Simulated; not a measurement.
# Preparing LaOF (P4/nmm) as a host crystal

Before any defect goes in: LaOF (P4/nmm) at rest, and how it screens a charge.

Method: plane-wave PAW DFT, r2SCAN; relaxation of the host's cell and atoms, in the first sound run; inputs show where later runs differ.

### Step 1. The structure

The structure is tetragonal, space group P4/nmm (No. 129). Conventional cell: a = 4.069 Å, b = 4.069 Å, c = 5.814 Å, α = 90.00°, β = 90.00°, γ = 90.00°. Nearest to La lie 4 O at 2.39 Å and 4 F at 2.62 Å. Nearest to O lie 4 La at 2.39 Å. Nearest to F lie 4 La at 2.62 Å. Farther neighbours and most contacts between anions are not listed.

### Step 2. Host cell relaxation

Cell and atoms are relaxed together, until forces and stress fall under their thresholds.

cell/input.yaml

```yaml
crystal:
  lattice:
    - [4.0692441, 0.0, 0.0]
    - [0.0, 4.0692441, 0.0]
    - [0.0, 0.0, 5.8139215]
  atoms:
    - { symbol: La, position: [0.5, 0.0, 0.71570579] }
    - { symbol: La, position: [0.0, 0.5, 0.28429421] }
    - { symbol: O, position: [0.0, 0.0, 0.5] }
    - { symbol: O, position: [0.5, 0.5, 0.5] }
    - { symbol: F, position: [0.5, 0.5, 0.0] }
    - { symbol: F, position: [0.0, 0.0, 0.0] }
basis:
  ecutwfc: 500
  xc_grid: 2
hamiltonian:
  xc: r2scan
kpoints:
  mp_grid: { grid: [7, 7, 5] }
scf:
  occupations: { method: fixed }
  max_iter: 100
relax:
  f_tol: 0.005
  max_steps: 60
  cell: {}
output:
  forces: true
  stress: true
checkpoint:
  write: "../cell.run"
  compress: false
  write_wavefunctions: false
  write_every: 100000
```

Launch:

```console
$ dft run input.yaml --threads 4 --pin off --max-ram 13189MiB --backend cpu --events-out ev --progress --plain --runs-dir out
```

Numbers of over 12 decimals in the logs are rounded to 6 here.

The program printed:

```text
[... repeated set-up lines and file paths are left out, and long positions are rounded to six places ...]
Engine: dft, aarch64-unknown-linux-gnu
Pseudopotentials: kind: paw
Pseudopotential: La, paw, valence charge 11, recommended cutoff 500 eV (meta_gga), La.paw
Pseudopotential: O, paw, valence charge 6, recommended cutoff 500 eV (meta_gga), O.paw
Pseudopotential: F, paw, valence charge 7, recommended cutoff 500 eV (meta_gga), F.paw
Functional definition: r2SCAN
  parameter k0 = 0.174
  parameter k1 = 0.065
  parameter a1 = 4.9479
  exchange = r2scan_x(k0 = k0, k1 = k1, a1 = a1)
  correlation = r2scan_c
Crystal: 6 atoms, lattice volume = 96.271 Å³
Basis set: ecut = 500 eV, 2477 PW (Γ), exchange–correlation on 60×60×90 points (8 copies of the dense FFT grid, shifted against one another)
Bands: 30, of which v1, the nominal top of the filled ones, is band 24 counted from 1 (23 counted from 0)
Symmetry: 16 space group operations
Space group: P4/nmm (ITA 129), of the structure as read, at distance tolerance 4.6e-5 Å
k-points: 30 of 245
Non-local potential: La, projectors of the file, l = 0: 3, l = 1: 2, l = 2: 2, l = 3: 3
Non-local potential: O, projectors of the file, l = 0: 2, l = 1: 2, l = 2: 1
Non-local potential: F, projectors of the file, l = 0: 2, l = 1: 2, l = 2: 1
PAW form: soft (Blöchl's): semilocal exchange-correlation on the pseudo side does not see the compensation charge
PAW frozen core: La, regenerated for the run's functional (the file was generated under x = pbe(κ = 0.804, μ = 0.219515), c = pbe(β = 0.066725))
PAW frozen core: O, regenerated for the run's functional (the file was generated under x = pbe(κ = 0.804, μ = 0.219515), c = pbe(β = 0.066725))
PAW frozen core: F, regenerated for the run's functional (the file was generated under x = pbe(κ = 0.804, μ = 0.219515), c = pbe(β = 0.066725))
PAW one-centre angular grid: La, 974 points (default); XC on 160 Gauss nodes
PAW one-centre angular grid: O, 302 points (default); XC on 160 Gauss nodes
PAW one-centre angular grid: F, 302 points (default); XC on 160 Gauss nodes
Initial density: superposition of atomic densities (neutral atoms: chi_scale 0, normalization atom), corrected by the library's trained network
Initial wavefunctions: pseudopotential atomic-orbital guess
Functional: x = r2scan, c = r2scan; τ floored in thin density (d = 2e-4 eV/Å³)
SCF iter   1: F=—  HF=-15299.845726 eV  |F-HF|=—  |Δ(HF+E_count)|=         —  Δρ=1.27e-2  dr2=1.91e-1  dr2_τ=2.08e-1  ethr=1.77e-3  ⟨swp⟩=6.3  Hψ=3591  notcnv=0  defer=90
preconditioner: auto → Resta (q_TF=auto, 2.429 Å⁻¹)  ε∞=3.9  [insulator: Δε(μ)=5.415 eV  Ē_g=14.865 eV  n_scr=20 (ndim 8)  ℏωp=25.1 eV  f_vac=0.076  ε∞_Penn≈3.9]
SCF iter   2: F=—  HF=-15299.982771 eV  |F-HF|=—  |Δ(HF+E_count)|=   1.37e-1  Δρ=5.66e-3  dr2=1.60e-2  dr2_τ=5.30e-3  ethr=3.97e-4  ⟨swp⟩=4.6  Hψ=2037  notcnv=0  defer=112
SCF iter   3: F=—  HF=-15299.979602 eV  |F-HF|=—  |Δ(HF+E_count)|=   3.17e-3  Δρ=2.13e-3  dr2=3.34e-3  dr2_τ=3.46e-4  ethr=3.33e-5  ⟨swp⟩=4.7  Hψ=1787  notcnv=0  defer=90
automatic band count: iteration 3 solves 29 bands in place of 30: the levels show a gap, and the empty bands left out lie too high to hold charge; the band table lists the bands solved (type scf.n_extra_bands for more)
SCF iter   4: F=—  HF=-15299.979046 eV  |F-HF|=—  |Δ(HF+E_count)|=   5.56e-4  Δρ=5.79e-4  dr2=2.03e-4  dr2_τ=3.71e-5  ethr=6.96e-6  ⟨swp⟩=4.8  Hψ=1780  notcnv=0  defer=90
SCF iter   5: F=—  HF=-15299.979074 eV  |F-HF|=—  |Δ(HF+E_count)|=   2.81e-5  Δρ=2.84e-4  dr2=4.81e-5  dr2_τ=6.46e-6  ethr=4.23e-7  ⟨swp⟩=2.5  Hψ=1542  notcnv=0  defer=90
SCF iter   6: F=—  HF=-15299.979074 eV  |F-HF|=—  |Δ(HF+E_count)|=   5.43e-7  Δρ=5.75e-5  dr2=2.84e-6  dr2_τ=2.31e-7  ethr=1.00e-7  ⟨swp⟩=2.0  Hψ=1564  notcnv=0  defer=89
SCF iter   7: F=—  HF=-15299.979075 eV  |F-HF|=—  |Δ(HF+E_count)|=   1.01e-6  Δρ=4.09e-5  dr2=1.72e-6  dr2_τ=9.89e-8  ethr=5.91e-9  ⟨swp⟩=2.0  Hψ=1570  notcnv=0  defer=89
SCF iter   8: F=—  HF=-15299.979074 eV  |F-HF|=—  |Δ(HF+E_count)|=   2.75e-7  Δρ=1.42e-5  dr2=2.05e-7  dr2_τ=4.00e-9  ethr=3.59e-9  ⟨swp⟩=2.7  Hψ=1401  notcnv=0  defer=89
SCF iter   9: F=-15299.979074 eV  HF=-15299.979074 eV  |F-HF|=3.29e-9  |Δ(HF+E_count)|=   4.08e-8  Δρ=2.30e-6  dr2=4.69e-9  dr2_τ=1.58e-10  ethr=2.08e-10  ⟨swp⟩=4.0  Hψ=3124  notcnv=0
SCF 1 converged in 9 iterations: F = -15299.979074 eV  dr2 = 4.69e-9
  greatest PAW one-centre occupation: 0.968 electrons in one spin orbital (limit 2), on the La atom at site 1 (counted from 0), in its partial waves of l = 0
relax step   1: F+E_penalty+E_count = -15299.97907441 eV  Δ(F+E_penalty+E_count) = +0.000e0 eV  max|allowed force component| = 2.953e-2 eV/Å  Δτ_max = 0.0000 Å  P = +0.681 GPa  Ω = 96.271 Å³  (9 SCF iters, dr2 threshold 1.00e-7 eV, accepted)
[... the SCF cycles and remarks between the steps are left out from here to the last step ...]
relax step   2: F+E_penalty+E_count = -15299.97782764 eV  Δ(F+E_penalty+E_count) = +1.247e-3 eV  max|allowed force component| = 2.452e-2 eV/Å  Δτ_max = 0.0021 Å  P = -0.809 GPa  Ω = 97.493 Å³  energy of the carried Pulay correction = -6.784e-4 eV  (5 SCF iters, dr2 threshold 6.00e-7 eV, rejected (line search))
relax step   3: F+E_penalty+E_count = -15299.97989312 eV  Δ(F+E_penalty+E_count) = -8.187e-4 eV  max|allowed force component| = 1.611e-3 eV/Å  Δτ_max = 0.0007 Å  P = -0.009 GPa  Ω = 96.820 Å³  energy of the carried Pulay correction = -3.064e-4 eV  (9 SCF iters, accepted)
Initial wavefunctions: pseudopotential atomic-orbital guess (no wavefunctions were taken with the density)
iter 1 solved again at ethr=6.53e-9 eV; its pass at ethr=3.10e-3 eV (dr2=3.13e-6 eV) is discarded
SCF iter   1: F=—  HF=-15299.980199 eV  |F-HF|=—  |Δ(HF+E_count)|=         —  Δρ=1.94e-5  dr2=3.61e-8  dr2_τ=1.31e-7  ethr=6.53e-9  ⟨swp⟩=4.4  Hψ=6884  notcnv=0  defer=120
SCF iter   2: F=—  HF=-15299.980199 eV  |F-HF|=—  |Δ(HF+E_count)|=   8.72e-8  Δρ=9.90e-6  dr2=1.14e-8  dr2_τ=1.53e-8  ethr=7.53e-11  ⟨swp⟩=2.0  Hψ=1435  notcnv=0  defer=120
SCF iter   3: F=—  HF=-15299.980199 eV  |F-HF|=—  |Δ(HF+E_count)|=   2.15e-8  Δρ=2.92e-6  dr2=3.40e-9  dr2_τ=9.28e-10  ethr=2.38e-11  ⟨swp⟩=2.0  Hψ=1513  notcnv=0  defer=120
SCF iter   4: F=-15299.980199 eV  HF=-15299.980199 eV  |F-HF|=1.46e-11  |Δ(HF+E_count)|=  2.62e-10  Δρ=3.36e-7  dr2=5.39e-11  dr2_τ=9.78e-12  ethr=1.00e-12  ⟨swp⟩=4.0  Hψ=4252  notcnv=0
SCF 4 converged in 4 iterations: F = -15299.980199 eV  dr2 = 5.39e-11
relax step   4: F+E_penalty+E_count = -15299.98019910 eV  Δ(F+E_penalty+E_count) = -3.060e-4 eV  max|allowed force component| = 1.550e-3 eV/Å  Δτ_max = 0.0000 Å  P = -0.013 GPa  Ω = 96.820 Å³  stress off target by 1.71e-2 GPa  SCF on the basis re-selected at this cell (its energy is not comparable with the rows above)  (4 SCF iters)
basis re-selected at this cell: Δ(F+E_penalty+E_count) = -3.060e-4 eV, ΔP = -0.004 GPa vs the last step (what re-selecting the basis moved, of the pressure what is left beyond the Pulay correction that the steps carried, after the strain that the cell walked [...]
SCF converged after 4 iterations
Free energy (F): -15299.980199 eV
Harris-Foulkes:  -15299.980199 eV  (|F-HF|=1.46e-11)
Internal energy: -15299.980199 eV  (E = F + TS)
E sigma→0 (E₀):  -15299.980199 eV
Fermi energy:    7.768830 eV
--- Per-component energies (eV) ---
  E_band       = -128.167954
  E_kinetic    = 1155.921882
  E_local      = -2477.479913  (includes V_loc(G=0)·N_el)
  E_nonlocal   = 429.599211
  E_hartree    = 913.139225
  E_xc         = -573.637426
  E_vxc        = -770.304894  (∫ρ·V_xc dr)
  E_paw        = -11602.108108  (= ΣΔE_a)
  E_vpaw       = -339.523463  (= ΣTr[D̂ρ^β])
  E_aug_tail   = 0.003919  (compensation charges beyond the density's cutoff)
  E_vtau       = 47.336581  (kinetic-family band-sum trace: ∫τ·v_τ [+ j·A + Jᵃ·Aᵃ] dr)
  E_ewald      = -3145.429349
  E_core_change = 0.010360  (= ΣΔE_core)
  E_smearing   = -0.000000  (= −TS)
  E_closure    = 0.000000  (closes the sum)
  Σ components = -15299.980199   (vs F -15299.980199, Δ=0.00e0)
--- Forces (eV/Å), atoms counted from 1 ---
  atom   1  La     0.00000000     0.00000000    -0.00154973
  atom   2  La     0.00000000     0.00000000     0.00154973
  atom   3  O      0.00000000     0.00000000     0.00000000
  atom   4  O      0.00000000     0.00000000    -0.00000000
  atom   5  F      0.00000000     0.00000000    -0.00000000
  atom   6  F      0.00000000     0.00000000     0.00000000
  max |Σ_I F_I| component: 0.00e0 eV/Å
--- Stress (GPa, compression-positive) ---
       -0.017092       0.000000       0.000000
        0.000000      -0.017092       0.000000
        0.000000       0.000000      -0.003586
  P = ⅓ Tr σ = -0.0126 GPa (-0.126 kbar)
--- Relaxed structure (3 steps of the walk, 2 accepted, 1 SCFs on fresh bases) ---
  F+E_penalty+E_count = -15299.98019910 eV   max|allowed force component| = 1.550e-3 eV/Å   (the final SCF, on the basis selected at the relaxed cell)
  cell:  # Å, volume = 96.8200 Å³
    - [4.076810, 0, 0.0]
    - [0, 4.076810, 0.0]
    - [0.0, 0.0, 5.825377]
  atoms:
    - { symbol: La, position: [0.5, 0, 0.715586] }
    - { symbol: La, position: [0, 0.5, 0.284414] }
    - { symbol: O, position: [0, 0, 0.5] }
    - { symbol: O, position: [0.5, 0.5, 0.5] }
    - { symbol: F, position: [0.5, 0.5, 0] }
    - { symbol: F, position: [0, 0, 0] }
```

Wall time 13 s (4 threads of Arm Neoverse V1, shared host); peak memory 0.53 GiB; 48 s of CPU time.

Step by step:

| step | energy less that of the first step (eV) | largest force component (eV/Å) | pressure (GPa) | volume (Å³) |
| --- | --- | --- | --- | --- |
| 1 | 0.0000 | 0.0295 | 0.68 | 96.27 |
| 2 | 0.0012 | 0.0245 | -0.81 | 97.49 |
| 3 | -0.0008 | 0.0016 | -0.01 | 96.82 |
| 4* | -0.0011 | 0.0015 | -0.01 | 96.82 |

Relaxation steps marked * repeat the geometry before them on a plane-wave basis chosen anew for their cell, so energy and pressure can jump there. Relaxation step 2 was tried and not accepted.

The run keeps the 16 symmetry operations that it works with, so distortions that break them were not tested.

| conventional cell, symmetrised | before | after | change |
| --- | --- | --- | --- |
| a (Å) | 4.069 | 4.077 | +0.2 % |
| b (Å) | 4.069 | 4.077 | +0.2 % |
| c (Å) | 5.814 | 5.825 | +0.2 % |
| volume (Å³/atom) | 16.05 | 16.14 | +0.6 % |

The relaxed structure:

```xyz
6
Lattice="4.0768 0.0000 0.0000 0.0000 4.0768 0.0000 0.0000 0.0000 5.8254" Properties=species:S:1:pos:R:3 pbc="T T T"
La    2.0384    0.0000    4.1686
La    0.0000    2.0384    1.6568
O     0.0000    0.0000    2.9127
O     2.0384    2.0384    2.9127
F     2.0384    2.0384    0.0000
F     0.0000    0.0000    0.0000
```

Numbers from this step:

```yaml
pressure: -0.01259 GPa
```

The cell grew by 0.6 % in volume.

### Step 3. Dielectric tensors of the host

The response to a uniform electric field gives the electronic dielectric tensor.

This step: plane-wave PAW DFPT, PBEsol; dielectric tensors, Born charges and zone-centre modes of the host.

eps/input.yaml

```yaml
crystal:
  lattice:
    - [4.0768104125, 0.0, 0.0]
    - [0.0, 4.0768104125, 0.0]
    - [0.0, 0.0, 5.8253767652]
  atoms:
    - { symbol: La, position: [0.5, 0.0, 0.715585815] }
    - { symbol: La, position: [0.0, 0.5, 0.284414185] }
    - { symbol: O, position: [0.0, 0.0, 0.5] }
    - { symbol: O, position: [0.5, 0.5, 0.5] }
    - { symbol: F, position: [0.5, 0.5, 0.0] }
    - { symbol: F, position: [0.0, 0.0, 0.0] }
basis:
  ecutwfc: 420
hamiltonian:
  xc: pbesol
kpoints:
  mp_grid: { grid: [6, 6, 4] }
scf:
  occupations: { method: fixed }
  max_iter: 100
phonons:
  method: dfpt
  dielectric: true
  rigid_motions: translations
```

The program printed:

```text
[...]
Crystal: 6 atoms, lattice volume = 96.820 Å³
Basis set: ecut = 420 eV, 1891 PW (Γ), exchange–correlation on 60×60×80 points (8 copies of the dense FFT grid, shifted against one another)
Bands: 30, of which v1, the nominal top of the filled ones, is band 24 counted from 1 (23 counted from 0)
Symmetry: 16 space group operations
k-points: 56 of 144 (irreducible under 2 space group operations, time reversal used)
[...]
SCF iter   1: F=—  HF=-15057.749514 eV  |F-HF|=—  |Δ(HF+E_count)|=         —  Δρ=1.53e-2  dr2=1.78e-1  ethr=1.77e-3  ⟨swp⟩=5.6  Hψ=6603  notcnv=0  defer=177
[...]
SCF iter   9: F=-15057.709068 eV  HF=-15057.709068 eV  |F-HF|=1.49e-10  |Δ(HF+E_count)|=   9.84e-9  Δρ=2.40e-7  dr2=5.75e-11  ethr=1.00e-12  ⟨swp⟩=15.1  Hψ=13188  notcnv=0
SCF 1 converged in 9 iterations: F = -15057.709068 eV  dr2 = 5.75e-11
[...]
DFPT response loops at Γ: preconditioner auto → none (the input reference at scf.mixing.eps_inf says where Resta's filter doesn't serve); β = 0.50; Broyden in place of MSR1
SCF converged after 9 iterations
Free energy (F): -15057.709068 eV
[...]
Internal energy: -15057.709068 eV  (E = F + TS)
E sigma→0 (E₀):  -15057.709068 eV
Fermi energy:    7.881825 eV
[...]
--- Band table (eV; the first three rows and the last of 56) ---
[...]
[... further k-points left out ...]
--- Phonons (Γ-DFPT): 6 representative perturbations + reference, on 56 of 144 k-points (Σ response iterations 21) ---
  k mesh reduced under 2 symmetry operations, with k and −k counted as one. Each operation leaves every solved perturbation unchanged. A smaller set is not considered because the run solves the response to a homogeneous field
  ASR residual: 1.537e-4 → 0.000e0 eV/Å²; symmetrization residual: 2.190e-6 eV/Å²
  ASR residual per site (eV/Å²): 5.39e-5 5.39e-5 5.80e-5 5.80e-5 1.54e-4 1.54e-4
  Γ frequencies (cm⁻¹): 0.00 0.00 0.00 116.81 116.81 142.18 142.18 147.58 205.00 216.41 246.83 246.83 274.21 274.21 337.76 414.02 414.02 473.33
  ε∞ (high-frequency dielectric tensor):
        3.775677    -0.000000     0.000000
        0.000000     3.775677     0.000000
        0.000000     0.000000     3.334415
  ε⁰ (static dielectric tensor: ions relaxed, cell fixed):
       17.985343     0.000000     0.000000
        0.000000    17.985343    -0.000000
        0.000000    -0.000000    12.959417
  ε⁰ − ε∞ (ionic part):
       14.209666     0.000000     0.000000
        0.000000    14.209666    -0.000000
        0.000000    -0.000000     9.625002
  softest optical mode at Γ: 116.81 cm⁻¹; the repairs (sum rule, projections) moved no ω² at Γ by more than (1.69 cm⁻¹)²
  Born effective charges Z* (e; rows j = field, columns β = displacement):
    site 0:
         4.14823    0.00000    0.00000
         0.00000    4.14823    0.00000
        -0.00000   -0.00000    3.59809
    site 1:
         4.14823    0.00000   -0.00000
         0.00000    4.14823    0.00000
         0.00000    0.00000    3.59809
    site 2:
        -2.84546   -0.00000   -0.00000
        -0.00000   -2.84546    0.00000
        -0.00000   -0.00000   -1.80373
    site 3:
        -2.84546   -0.00000   -0.00000
        -0.00000   -2.84546    0.00000
         0.00000   -0.00000   -1.80373
    site 4:
        -1.30277   -0.00000   -0.00000
         0.00000   -1.30277    0.00000
        -0.00000   -0.00000   -1.79436
    site 5:
        -1.30277   -0.00000   -0.00000
         0.00000   -1.30277    0.00000
        -0.00000   -0.00000   -1.79436
  Z* charge neutrality: 6.560e-6 e pre-enforcement
  k-mesh period / interband length: 23.3 Å / 1.05 Å = 22.09 at k = (0.0000, 0.0000, 0.0000), direct gap 5.163 eV — 14 or more, which is no proof of convergence
  optical modes at Γ without the LO–TO term, one row a degenerate level:
      ω (cm⁻¹)  modes    IR ((D/Å)²/amu)
        116.81      2             0.0000
        142.18      2            11.2611
        147.58      1             0.0000
        205.00      1            17.6358
        216.41      1             0.0000
        246.83      2             0.0000
        274.21      2            55.1171
        337.76      1             0.0000
        414.02      2             0.0000
        473.33      1             3.8675
  optical modes at Γ + LO–TO along q̂ = [1.0000, 0.0000, 0.0000]:
      ω (cm⁻¹)  modes    IR ((D/Å)²/amu)
        116.81      2             0.0000
        142.18      1             5.6305
        147.58      1             0.0000
[...]
optical modes at Γ + LO–TO along q̂ = [0.0000, 1.0000, 0.0000]:
      ω (cm⁻¹)  modes    IR ((D/Å)²/amu)
[...]
473.33      1             3.8675
        511.21      1            32.9282
  optical modes at Γ + LO–TO along q̂ = [0.0000, 0.0000, 1.0000]:
      ω (cm⁻¹)  modes    IR ((D/Å)²/amu)
        116.81      2             0.0000
        142.18      2            11.2611
        147.58      1             0.0000
        216.41      1             0.0000
        246.83      2             0.0000
        274.21      2            55.1171
        337.76      1             0.0000
        364.69      1             8.8209
        414.02      2             0.0000
        524.52      1            12.6823
```

Wall time 60 s (4 threads); peak memory 1.1 GiB; 3.8 min of CPU time.

Electronic dielectric tensor:

```
3.78 0.00 0.00
0.00 3.78 0.00
0.00 0.00 3.33
```

Static dielectric tensor:

```
17.99  0.00  0.00
 0.00 17.99  0.00
 0.00  0.00 12.96
```

The principal values of the electronic dielectric tensor are 3.33, 3.78 and 3.78. The principal values of the static dielectric tensor are 12.96, 17.99 and 17.99.

### Step 4. Primitive cell on a dense mesh

A dense mesh gives the host's converged energy, against which the supercell's sampling is tested.

This step: plane-wave PAW DFT, r2SCAN; single point of the host's primitive cell on a dense mesh.

dense/input.yaml

```yaml
crystal:
  lattice:
    - [4.0768104125, 0.0, 0.0]
    - [0.0, 4.0768104125, 0.0]
    - [0.0, 0.0, 5.8253767652]
  atoms:
    - { symbol: La, position: [0.5, 0.0, 0.715585815] }
    - { symbol: La, position: [0.0, 0.5, 0.284414185] }
    - { symbol: O, position: [0.0, 0.0, 0.5] }
    - { symbol: O, position: [0.5, 0.5, 0.5] }
    - { symbol: F, position: [0.5, 0.5, 0.0] }
    - { symbol: F, position: [0.0, 0.0, 0.0] }
basis:
  ecutwfc: 500
  xc_grid: 2
hamiltonian:
  xc: r2scan
kpoints:
  mp_grid: { grid: [7, 7, 5] }
scf:
  occupations: { method: fermi_dirac, width: 0.01 }
  max_iter: 80
```

The program printed:

```text
[...]
Crystal: 6 atoms, lattice volume = 96.820 Å³
Basis set: ecut = 500 eV, 2477 PW (Γ), exchange–correlation on 60×60×90 points (8 copies of the dense FFT grid, shifted against one another)
Bands: 30, of which v1, the nominal top of the filled ones, is band 24 counted from 1 (23 counted from 0)
Symmetry: 16 space group operations
[...]
k-points: 30 of 245
[...]
SCF iter   1: F=—  HF=-15299.849440 eV  |F-HF|=—  |Δ(HF+E_count)|=         —  Δρ=1.27e-2  dr2=1.93e-1  dr2_τ=2.06e-1  ethr=1.77e-3  ⟨swp⟩=7.7  Hψ=4463  notcnv=0
[...]
SCF iter   9: F=-15299.980199 eV  HF=-15299.980199 eV  |F-HF|=3.77e-9  |Δ(HF+E_count)|=   4.29e-8  Δρ=2.45e-6  dr2=5.25e-9  dr2_τ=1.92e-10  ethr=2.08e-10  ⟨swp⟩=3.0  Hψ=2179  notcnv=0
SCF 1 converged in 9 iterations: F = -15299.980199 eV  dr2 = 5.25e-9
[...]
SCF converged after 9 iterations
Free energy (F): -15299.980199 eV
[...]
Internal energy: -15299.980199 eV  (E = F + TS)
E sigma→0 (E₀):  -15299.980199 eV
Fermi energy:    10.298586 eV
[...]
```

Elapsed: 3.6 s, on 4 threads; peak memory 0.49 GiB.

[end of part 1 of 2]

[Logs are printed without paths, hosts, clocks, repeated set-up lines and the standing remarks that a program may print on its own settings, such as how far it seeks lower states.]

[Hosts, paths, dates, database ids (printed as entryN), source tags and the programs' standing remarks are cut or masked in the printed files.]

[Runs of the host that timed out are not shown.]

[For some hosts the program warned that the k-mesh of the response run may be too coarse for force constants and the static dielectric constant; such warnings are not always shown.]
